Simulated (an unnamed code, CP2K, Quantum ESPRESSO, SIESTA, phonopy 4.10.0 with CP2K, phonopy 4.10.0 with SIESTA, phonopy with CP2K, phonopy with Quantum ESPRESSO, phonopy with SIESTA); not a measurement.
# FeSi2 (Linzhiite): zone-centre modes from displaced atoms, part 2 of 3

Aim: the zone-centre modes of FeSi2 (Linzhiite) from the forces on displaced atoms, in more than one program.

Quantum ESPRESSO 7.5; DFT LDA, plane waves, GBRV ultrasoft pseudopotentials (first level; the others are named where they enter).

So far, highest optical zone-centre mode (no LO-TO term) (cm⁻¹): step 5 (from forces to phonons, Quantum ESPRESSO LDA (own cell)) 565.

### Step 8. From forces to phonons, SIESTA LDA SZP

Level of this step: DFT LDA, numerical atomic orbitals (SZP), PseudoDojo norm-conserving pseudopotentials converted to PSML (phonopy 4.10.0 with SIESTA).

phonons.py reads:

```python
import numpy as np
import phonopy

ph = phonopy.load('phonopy_disp.yaml', produce_fc=False, is_nac=False)
f = np.load('forces.npy')
ph.forces = f - f.mean(axis=1, keepdims=True)
ph.produce_force_constants()
ph.symmetrize_force_constants()
ph.run_qpoints([[0, 0, 0]])
print('THz', np.round(ph.qpoints.frequencies[0], 3))
ph.set_irreps([0, 0, 0], degeneracy_tolerance=0.05)
ph.show_irreps()
```

On the command line:

```console
> python phonons.py
```

Output:

```text
THz [-0.     0.     0.     6.892  6.892  9.13   9.13  11.178 18.116]

-------------------------------
  Irreducible representations
-------------------------------
q-point: [0. 0. 0.]
Point group: 4/mmm
Point group at q-point: 4/mmm

Original rotation matrices:

     1         2         3         4         5         6
 --------  --------  --------  --------  --------  --------
  1  0  0  -1  0  0   0 -1  0   0  1  0  -1  0  0   1  0  0
  0  1  0   0 -1  0   1  0  0  -1  0  0   0 -1  0   0  1  0
  0  0  1   0  0 -1   0  0  1   0  0 -1   0  0  1   0  0 -1

     7         8         9        10        11        12
 --------  --------  --------  --------  --------  --------
  0  1  0   0 -1  0   1  0  0  -1  0  0   0 -1  0   0  1  0
 -1  0  0   1  0  0   0 -1  0   0  1  0  -1  0  0   1  0  0
  0  0  1   0  0 -1   0  0 -1   0  0  1   0  0 -1   0  0  1

    13        14        15        16
 --------  --------  --------  --------
 -1  0  0   1  0  0   0  1  0   0 -1  0
  0  1  0   0 -1  0   1  0  0  -1  0  0
  0  0 -1   0  0  1   0  0 -1   0  0  1

Transformation matrix:

 1.000  0.000  0.000
 0.000  1.000  0.000
 0.000  0.000  1.000

Rotation matrices after transformation matrix:

     E         i        C4        S4        C2        sgh
 --------  --------  --------  --------  --------  --------
  1  0  0  -1  0  0   0 -1  0   0  1  0  -1  0  0   1  0  0
  0  1  0   0 -1  0   1  0  0  -1  0  0   0 -1  0   0  1  0
  0  0  1   0  0 -1   0  0  1   0  0 -1   0  0  1   0  0 -1

    C4        S4        C2'       sgv      C2''       sgd
 --------  --------  --------  --------  --------  --------
  0  1  0   0 -1  0   1  0  0  -1  0  0   0 -1  0   0  1  0
 -1  0  0   1  0  0   0 -1  0   0  1  0  -1  0  0   1  0  0
  0  0  1   0  0 -1   0  0 -1   0  0  1   0  0 -1   0  0  1

    C2'       sgv      C2''       sgd
 --------  --------  --------  --------
 -1  0  0   1  0  0   0  1  0   0 -1  0
  0  1  0   0 -1  0   1  0  0  -1  0  0
  0  0 -1   0  0  1   0  0 -1   0  0  1

Character table:

  1 (  -0.000): Not found. Try adjusting tolerance value in IRREPS.
    ( 3,   0.0) ( 3, 180.0) ( 1,   0.0) ( 1, 180.0) ( 1, 180.0) ( 1,   0.0)
    ( 1,   0.0) ( 1, 180.0) ( 1, 180.0) ( 1,   0.0) ( 1, 180.0) ( 1,   0.0)
    ( 1, 180.0) ( 1,   0.0) ( 1, 180.0) ( 1,   0.0)

  4 (   6.892): Eg
    ( 2,   0.0) ( 2,   0.0) ( 0,   0.0) ( 0,   0.0) ( 2, 180.0) ( 2, 180.0)
    ( 0,   0.0) ( 0,   0.0) ( 0,   0.0) ( 0,   0.0) ( 0,   0.0) ( 0,   0.0)
    ( 0,   0.0) ( 0,   0.0) ( 0,   0.0) ( 0,   0.0)

  6 (   9.130): Eu
    ( 2,   0.0) ( 2, 180.0) ( 0,   0.0) ( 0,   0.0) ( 2, 180.0) ( 2,   0.0)
    ( 0,   0.0) ( 0,   0.0) ( 0,   0.0) ( 0,   0.0) ( 0,   0.0) ( 0,   0.0)
    ( 0,   0.0) ( 0,   0.0) ( 0,   0.0) ( 0,   0.0)

  8 (  11.178): A2u
    ( 1,   0.0) ( 1, 180.0) ( 1,   0.0) ( 1, 180.0) ( 1,   0.0) ( 1, 180.0)
    ( 1,   0.0) ( 1, 180.0) ( 1, 180.0) ( 1,   0.0) ( 1, 180.0) ( 1,   0.0)
    ( 1, 180.0) ( 1,   0.0) ( 1, 180.0) ( 1,   0.0)

  9 (  18.116): A1g
    ( 1,   0.0) ( 1,   0.0) ( 1,   0.0) ( 1,   0.0) ( 1,   0.0) ( 1,   0.0)
    ( 1,   0.0) ( 1,   0.0) ( 1,   0.0) ( 1,   0.0) ( 1,   0.0) ( 1,   0.0)
    ( 1,   0.0) ( 1,   0.0) ( 1,   0.0) ( 1,   0.0)
```

Worked out from the results:

- highest optical zone-centre mode (no LO-TO term): 604.3 cm⁻¹
- lowest optical zone-centre mode: 229.9 cm⁻¹

No LO-TO term; unit eigenvectors of the mass-weighted matrix. The modes at Γ (shares of kinetic energy by element, %):

```
mode  frequency (cm⁻¹)  Fe %  Si %
   1               0.0    50    50
   2               0.0    50    50
   3               0.0    50    50
   4             229.9     0   100
   5             229.9     0   100
   6             304.5    50    50
   7             304.5    50    50
   8             372.9    50    50
   9             604.3     0   100
```

The highest optical mode goes from 565 cm⁻¹ in the first level to 604 cm⁻¹ in the same cell.

### Step 9. The two compared: Quantum ESPRESSO LDA GBRV ultrasoft 45 (own cell) and SIESTA LDA SZP

Modes are matched by rank at each shared wavevector, so modes of unlike symmetry can be paired where their order differs.

Numbers from this step:

| Property | Result |
| --- | --- |
| root-mean-square difference | 17.06 cm⁻¹ |
| largest difference | 39.68 cm⁻¹ |

Mode numbers are those of the first run; the acoustic modes at Γ are left out. Frequencies side by side, by row:

| q (reciprocal lattice) | mode | Quantum ESPRESSO LDA GBRV ultrasoft 45 (own cell) (cm⁻¹) | SIESTA LDA SZP (cm⁻¹) |
| --- | --- | --- | --- |
| 0 0 0 | 4 | 231.9 | 229.9 |
| 0 0 0 | 5 | 231.9 | 229.9 |
| 0 0 0 | 6 | 296 | 304.5 |
| 0 0 0 | 7 | 296 | 304.5 |
| 0 0 0 | 8 | 368.6 | 372.9 |
| 0 0 0 | 9 | 564.6 | 604.3 |

The largest difference on the solved modes is 39.7 cm⁻¹, 7.0 % of the first level's highest frequency, between 565 and 604 cm⁻¹ as paired by rank.

### Step 10. Relaxing the atoms, CP2K LDA DZVP-MOLOPT-SR-GTH

The cell is kept, and the atoms are brought to rest at this level, so that the force constants belong to its own geometry. Gaussian orbitals (DZVP-MOLOPT-SR-GTH) carry the states and a plane-wave grid the density; both limit the forces.

This step: DFT LDA, Gaussian and plane waves, DZVP-MOLOPT-SR-GTH basis, GTH pseudopotentials (CP2K 2026.2).

relax.py reads:

```python
import os
import numpy as np
from ase.io import read, write
from ase.units import Rydberg
from ase.calculators.cp2k import CP2K
from ase.constraints import FixSymmetry
from ase.optimize import BFGS

INP = '''&FORCE_EVAL
 &DFT
  &XC
   &XC_FUNCTIONAL PADE
   &END
  &END
  &MGRID
   REL_CUTOFF 60
  &END
  &QS
   EPS_DEFAULT 1E-12
  &END
  &KPOINTS
   SCHEME MONKHORST-PACK 16 16 8
   GAMMA_CENTERED T
  &END
  &SCF
   EPS_SCF 2E-8
   SCF_GUESS ATOMIC
   ADDED_MOS 8
   &DIAGONALIZATION
   &END
   &MIXING
    METHOD BROYDEN_MIXING
    ALPHA 0.2
    NBUFFER 10
   &END
   &SMEAR
    METHOD FERMI_DIRAC
    ELECTRONIC_TEMPERATURE 1160
   &END
  &END
 &END
&END'''

def calculator(label):
    return CP2K(command='mpirun -n 4 cp2k.psmp -s', label=label, xc=None, basis_set='DZVP-MOLOPT-SR-GTH', basis_set_file='BASIS_MOLOPT',
                potential_file='GTH_POTENTIALS', pseudo_potential='GTH-PADE', cutoff=1200 * Rydberg, max_scf=200,
                stress_tensor=False, print_level='MEDIUM', inp=INP)

atoms = read('POSCAR')
atoms.set_constraint(FixSymmetry(atoms, symprec=1e-3))
atoms.calc = calculator('relax')
opt = BFGS(atoms, trajectory='relax.traj')
if not opt.run(fmax=0.002, steps=80):
    raise RuntimeError('relaxation not converged')
print('cell', atoms.cell.cellpar().round(4), 'volume per atom', round(atoms.get_volume() / len(atoms), 4))
```

POSCAR reads:

```
Fe Si
 1.0000000000000000
     2.6598653999999993    0.0000000000000000    0.0000000000000000
     0.0000000000000000    2.6598653999999993    0.0000000000000000
     0.0000000000000000    0.0000000000000000    5.0679171000000007
 Fe  Si 
   1   2
Direct
  0.0000000000000000  0.0000000000000000  0.0000000000000000
  0.5000000000000000  0.5000000000000000  0.2713587000000000
  0.5000000000000000  0.5000000000000000  0.7286413000000000
```

On the command line:

```console
> python relax.py
```

Output:

```text
[clock times left out]
Step          Energy          fmax
BFGS:    0    -3578.823120        0.082750
BFGS:    1    -3578.823270        0.044079
BFGS:    2    -3578.823329        0.000173
cell [ 2.6599  2.6599  5.0679 90.     90.     90.    ] volume per atom 11.9516
```

No atom moved by 0.005 Å in the relaxation.

The free energy falls by 0.1 meV an atom, and the optimiser's largest gradient ends at 1.7e-4 eV/Å.

### Step 11. Forces on displaced atoms, CP2K LDA DZVP-MOLOPT-SR-GTH

forces.py reads:

```python
import os
import numpy as np
from ase.io import read, write
from ase.units import Rydberg
from ase.calculators.cp2k import CP2K
from glob import glob

INP = '''&FORCE_EVAL
 &DFT
  &XC
   &XC_FUNCTIONAL PADE
   &END
  &END
  &MGRID
   REL_CUTOFF 60
  &END
  &QS
   EPS_DEFAULT 1E-12
  &END
  &KPOINTS
   SCHEME MONKHORST-PACK 16 16 8
   GAMMA_CENTERED T
  &END
  &SCF
   EPS_SCF 2E-8
   SCF_GUESS ATOMIC
   ADDED_MOS 8
   &DIAGONALIZATION
   &END
   &MIXING
    METHOD BROYDEN_MIXING
    ALPHA 0.2
    NBUFFER 10
   &END
   &SMEAR
    METHOD FERMI_DIRAC
    ELECTRONIC_TEMPERATURE 1160
   &END
  &END
 &END
&END'''

def calculator(label):
    return CP2K(command='mpirun -n 4 cp2k.psmp -s', label=label, xc=None, basis_set='DZVP-MOLOPT-SR-GTH', basis_set_file='BASIS_MOLOPT',
                potential_file='GTH_POTENTIALS', pseudo_potential='GTH-PADE', cutoff=1200 * Rydberg, max_scf=200,
                stress_tensor=False, print_level='MEDIUM', inp=INP)

forces = []
for name in sorted(glob('POSCAR-*')):
    atoms = read(name, format='vasp')
    atoms.calc = calculator(name.replace('POSCAR', 'disp'))
    forces.append(atoms.get_forces())
    print(name, 'energy', round(atoms.get_potential_energy(), 6), 'eV  largest force', round(float(abs(forces[-1]).max()), 5), 'eV/A', flush=True)
    atoms.calc.close()
np.save('forces.npy', np.array(forces))
```

POSCAR: that of step 10 with these lines changed.

```diff
@@ -9,3 +9,3 @@
   0.0000000000000000  0.0000000000000000  0.0000000000000000
-  0.5000000000000000  0.5000000000000000  0.2713587000000000
-  0.5000000000000000  0.5000000000000000  0.7286413000000000
+  0.5000000000000000  0.5000000000000000  0.2718578000000000
+  0.5000000000000000  0.5000000000000000  0.7281422000000000
```

displace.py reads:

```python
import phonopy
from phonopy.interface.calculator import read_crystal_structure, write_supercells_with_displacements

cell, info = read_crystal_structure('POSCAR', interface_mode='vasp')
ph = phonopy.Phonopy(cell, supercell_matrix=[1, 1, 1], primitive_matrix='P')
ph.generate_displacements(distance=0.02)
write_supercells_with_displacements('vasp', ph.supercell, ph.supercells_with_displacements)
ph.save('phonopy_disp.yaml')
print(len(ph.supercells_with_displacements), 'displaced supercells of', len(ph.supercell), 'atoms')
```

On the command line:

```console
> python displace.py
> python forces.py
```

Output:

```text
POSCAR-001 energy -3578.820722 eV  largest force 0.24935 eV/A
POSCAR-002 energy -3578.819982 eV  largest force 0.35504 eV/A
POSCAR-003 energy -3578.819981 eV  largest force 0.35226 eV/A
```

Worked out from the results:

* net force left over, by displaced cell: 6.30e-4, 0, 0 eV/Å

The largest force components lie between 0.25 and 0.36 eV/Å.

### Step 12. Force constants by phonopy, CP2K LDA DZVP-MOLOPT-SR-GTH

phonons.py is that of step 8.

On the command line:

```console
> python phonons.py
```

Output:

```text
THz [-0.     0.     0.     6.976  6.976  8.835  8.835 11.077 16.925]

-------------------------------
  Irreducible representations
-------------------------------
q-point: [0. 0. 0.]
Point group: 4/mmm
Point group at q-point: 4/mmm

Original rotation matrices:

     1         2         3         4         5         6
 --------  --------  --------  --------  --------  --------
  1  0  0  -1  0  0   0 -1  0   0  1  0  -1  0  0   1  0  0
  0  1  0   0 -1  0   1  0  0  -1  0  0   0 -1  0   0  1  0
  0  0  1   0  0 -1   0  0  1   0  0 -1   0  0  1   0  0 -1

     7         8         9        10        11        12
 --------  --------  --------  --------  --------  --------
[...]
13        14        15        16
 --------  --------  --------  --------
 -1  0  0   1  0  0   0  1  0   0 -1  0
  0  1  0   0 -1  0   1  0  0  -1  0  0
  0  0 -1   0  0  1   0  0 -1   0  0  1

Transformation matrix:

 1.000  0.000  0.000
 0.000  1.000  0.000
 0.000  0.000  1.000

Rotation matrices after transformation matrix:

     E         i        C4        S4        C2        sgh
[...]
C4        S4        C2'       sgv      C2''       sgd
 --------  --------  --------  --------  --------  --------
[...]
-1  0  0   1  0  0   0 -1  0   0  1  0  -1  0  0   1  0  0
  0  0  1   0  0 -1   0  0 -1   0  0  1   0  0 -1   0  0  1

    C2'       sgv      C2''       sgd
 --------  --------  --------  --------
 -1  0  0   1  0  0   0  1  0   0 -1  0
  0  1  0   0 -1  0   1  0  0  -1  0  0
  0  0 -1   0  0  1   0  0 -1   0  0  1

Character table:

  1 (  -0.000): Not found. Try adjusting tolerance value in IRREPS.
    ( 3,   0.0) ( 3, 180.0) ( 1,   0.0) ( 1, 180.0) ( 1, 180.0) ( 1,   0.0)
    ( 1,   0.0) ( 1, 180.0) ( 1, 180.0) ( 1,   0.0) ( 1, 180.0) ( 1,   0.0)
    ( 1, 180.0) ( 1,   0.0) ( 1, 180.0) ( 1,   0.0)

  4 (   6.976): Eg
    ( 2,   0.0) ( 2,   0.0) ( 0,   0.0) ( 0,   0.0) ( 2, 180.0) ( 2, 180.0)
[...]
( 0,   0.0) ( 0,   0.0) ( 0,   0.0) ( 0,   0.0)

  6 (   8.835): Eu
[...]
( 0,   0.0) ( 0,   0.0) ( 0,   0.0) ( 0,   0.0)

  8 (  11.077): A2u
[...]
( 1, 180.0) ( 1,   0.0) ( 1, 180.0) ( 1,   0.0)

  9 (  16.925): A1g
    ( 1,   0.0) ( 1,   0.0) ( 1,   0.0) ( 1,   0.0) ( 1,   0.0) ( 1,   0.0)
    ( 1,   0.0) ( 1,   0.0) ( 1,   0.0) ( 1,   0.0) ( 1,   0.0) ( 1,   0.0)
    ( 1,   0.0) ( 1,   0.0) ( 1,   0.0) ( 1,   0.0)
```

Worked out from the results:

```yaml
highest_optical_zone_centre_mode_no_lo_to_term: 564.6 cm⁻¹
lowest_optical_zone_centre_mode: 232.7 cm⁻¹
```

No LO-TO term; unit eigenvectors of the mass-weighted matrix. The modes at Γ (shares of kinetic energy by element, %):

```
mode  frequency (cm⁻¹)  Fe %  Si %
   1               0.0    50    50
   2               0.0    50    50
   3               0.0    50    50
   4             232.7     0   100
   5             232.7     0   100
   6             294.7    50    50
   7             294.7    50    50
   8             369.5    50    50
   9             564.6     0   100
```

The highest optical mode goes from 564.6 cm⁻¹ in the first level to 564.6 cm⁻¹ in the same cell.

### Step 13. The two compared: Quantum ESPRESSO LDA GBRV ultrasoft 45 (own cell) and CP2K LDA DZVP-MOLOPT-SR-GTH 1200

Modes are paired by rank here, not by symmetry.

Worked out from the results:

| Item | Value |
| --- | --- |
| root-mean-square difference | 0.95 cm⁻¹ |
| largest difference | 1.31 cm⁻¹ |

Mode numbers are those of the first run; the acoustic modes at Γ are left out. Frequencies side by side, by row:

```csv
q (reciprocal lattice),mode,Quantum ESPRESSO LDA GBRV ultrasoft 45 (own cell) (cm⁻¹),CP2K LDA DZVP-MOLOPT-SR-GTH 1200 (cm⁻¹)
0 0 0,4,231.9,232.7
0 0 0,5,231.9,232.7
0 0 0,6,296,294.7
0 0 0,7,296,294.7
0 0 0,8,368.6,369.5
0 0 0,9,564.6,564.6
```

The largest difference on the solved modes is 1.31 cm⁻¹, 0.23 % of the first level's highest frequency.

### Step 14. Relaxing the atoms, CP2K GFN1-xTB

The cell is kept, and the atoms are brought to rest at this level, so that the force constants belong to its own geometry. Extended tight binding keeps a minimal basis and fitted matrix elements, to save cost against DFT; its parameters were fitted to molecules.

This step: GFN1-xTB tight binding, periodic (CP2K 2026.2).

relax.py reads:

```python
import os
import numpy as np
from ase.io import read, write
from ase.calculators.cp2k import CP2K
from ase.constraints import FixSymmetry
from ase.optimize import BFGS

INP = '''&FORCE_EVAL
 &DFT
  &QS
   METHOD xTB
   EPS_DEFAULT 1E-12
   &XTB
    GFN_TYPE 1
    DO_EWALD T
    CHECK_ATOMIC_CHARGES F
   &END
  &END
  &POISSON
   &EWALD
    EWALD_TYPE SPME
    ALPHA 1.0
    GMAX 75
   &END
  &END
  &KPOINTS
   SCHEME MONKHORST-PACK 16 16 8
   GAMMA_CENTERED T
  &END
  &SCF
   EPS_SCF 1E-6
   SCF_GUESS ATOMIC
   ADDED_MOS 8
   &DIAGONALIZATION
   &END
   &MIXING
    METHOD BROYDEN_MIXING
    ALPHA 0.2
    NBUFFER 10
   &END
   &SMEAR
    METHOD FERMI_DIRAC
    ELECTRONIC_TEMPERATURE 1160
   &END
  &END
 &END
&END'''

def calculator(label):
    return CP2K(command='mpirun -n 4 cp2k.psmp -s', label=label, xc=None, basis_set=None, basis_set_file=None, potential_file=None,
                pseudo_potential=None, cutoff=None, max_scf=200, poisson_solver=None, stress_tensor=False, print_level='MEDIUM', inp=INP)

atoms = read('POSCAR')
atoms.set_constraint(FixSymmetry(atoms, symprec=1e-3))
atoms.calc = calculator('relax')
opt = BFGS(atoms, trajectory='relax.traj')
if not opt.run(fmax=0.002, steps=80):
    raise RuntimeError('relaxation not converged')
print('cell', atoms.cell.cellpar().round(4), 'volume per atom', round(atoms.get_volume() / len(atoms), 4))
```

POSCAR: that of step 11 with these lines changed.

```diff
@@ -9,3 +9,3 @@
   0.0000000000000000  0.0000000000000000  0.0000000000000000
-  0.5000000000000000  0.5000000000000000  0.2718578000000000
-  0.5000000000000000  0.5000000000000000  0.7281422000000000
+  0.5000000000000000  0.5000000000000000  0.2713587000000000
+  0.5000000000000000  0.5000000000000000  0.7286413000000000
```

On the command line:

```console
> python relax.py
```

Output:

```text
[clock times left out]
Step          Energy          fmax
BFGS:    0     -182.435459        0.673727
BFGS:    1     -182.444310        0.241415
BFGS:    2     -182.445565        0.007607
BFGS:    3     -182.445499        0.000048
cell [ 2.6599  2.6599  5.0679 90.     90.     90.    ] volume per atom 11.9516
```

The steps of the relaxation:

| step | energy less that of the first step (eV) | largest force (eV/Å) |
| --- | --- | --- |
| 1 | 0.0000 | 0.6737 |
| 2 | -0.0089 | 0.2414 |
| 3 | -0.0101 | 0.0076 |
| 4 | -0.0100 | 0.0000 |

The atoms that moved most (Å):

```
atom     dx     dy      dz  length
 Si3  0.000  0.000  -0.015   0.015
 Si2  0.000  0.000   0.015   0.015
```

The relaxed structure:

```
Fe Si
1.0
     2.65987    0.00000    0.00000
     0.00000    2.65987    0.00000
     0.00000    0.00000    5.06792
Fe Si
1 2
Cartesian
  0.0000 0.0000 0.0000
  1.3299 1.3299 1.3901
  1.3299 1.3299 3.6779
```

The free energy falls by 3.3 meV an atom, and the optimiser's largest gradient ends at 4.8e-5 eV/Å.

### Step 15. Forces on displaced atoms, CP2K GFN1-xTB

forces.py reads:

```python
import os
import numpy as np
from ase.io import read, write
from ase.calculators.cp2k import CP2K
from glob import glob

INP = '''&FORCE_EVAL
 &DFT
  &QS
   METHOD xTB
   EPS_DEFAULT 1E-12
   &XTB
    GFN_TYPE 1
    DO_EWALD T
    CHECK_ATOMIC_CHARGES F
   &END
  &END
  &POISSON
   &EWALD
    EWALD_TYPE SPME
    ALPHA 1.0
    GMAX 75
   &END
  &END
  &KPOINTS
   SCHEME MONKHORST-PACK 16 16 8
   GAMMA_CENTERED T
  &END
  &SCF
   EPS_SCF 1E-6
   SCF_GUESS ATOMIC
   ADDED_MOS 8
   &DIAGONALIZATION
   &END
   &MIXING
    METHOD BROYDEN_MIXING
    ALPHA 0.2
    NBUFFER 10
   &END
   &SMEAR
    METHOD FERMI_DIRAC
    ELECTRONIC_TEMPERATURE 1160
   &END
  &END
 &END
&END'''

def calculator(label):
    return CP2K(command='mpirun -n 4 cp2k.psmp -s', label=label, xc=None, basis_set=None, basis_set_file=None, potential_file=None,
                pseudo_potential=None, cutoff=None, max_scf=200, poisson_solver=None, stress_tensor=False, print_level='MEDIUM', inp=INP)

forces = []
for name in sorted(glob('POSCAR-*')):
    atoms = read(name, format='vasp')
    atoms.calc = calculator(name.replace('POSCAR', 'disp'))
    forces.append(atoms.get_forces())
    print(name, 'energy', round(atoms.get_potential_energy(), 6), 'eV  largest force', round(float(abs(forces[-1]).max()), 5), 'eV/A', flush=True)
    atoms.calc.close()
np.save('forces.npy', np.array(forces))
```

POSCAR: that of step 14 with these lines changed.

```diff
@@ -9,3 +9,3 @@
   0.0000000000000000  0.0000000000000000  0.0000000000000000
-  0.5000000000000000  0.5000000000000000  0.2713587000000000
-  0.5000000000000000  0.5000000000000000  0.7286413000000000
+  0.5000000000000000  0.5000000000000000  0.2742860000000000
+  0.5000000000000000  0.5000000000000000  0.7257140000000000
```

displace.py: that of step 11 with these lines changed.

```diff
@@ -5,3 +5,3 @@
 ph = phonopy.Phonopy(cell, supercell_matrix=[1, 1, 1], primitive_matrix='P')
-ph.generate_displacements(distance=0.02)
+ph.generate_displacements(distance=0.03)
 write_supercells_with_displacements('vasp', ph.supercell, ph.supercells_with_displacements)
```

On the command line:

```console
> python displace.py
> python forces.py
```

Output:

```text
POSCAR-001 energy -182.438269 eV  largest force 0.43508 eV/A
POSCAR-002 energy -182.435103 eV  largest force 0.74137 eV/A
POSCAR-003 energy -182.435082 eV  largest force 0.72267 eV/A
```

Worked out from the results:

```
net force left over, by displaced cell : 0, 0, 0 eV/Å
```

The largest force components lie between 0.44 and 0.74 eV/Å.

(Part 2 of 3 ends here.)

[Host names and launcher messages were left out of these logs when they were recorded.]

[Logs are printed without paths, hosts, clocks, repeated set-up lines and the standing remarks that a program may print on its own settings, such as how far it seeks lower states.]

[Hosts, paths, dates, database ids (printed as entryN), source tags and the programs' standing remarks are cut or masked in the printed files.]
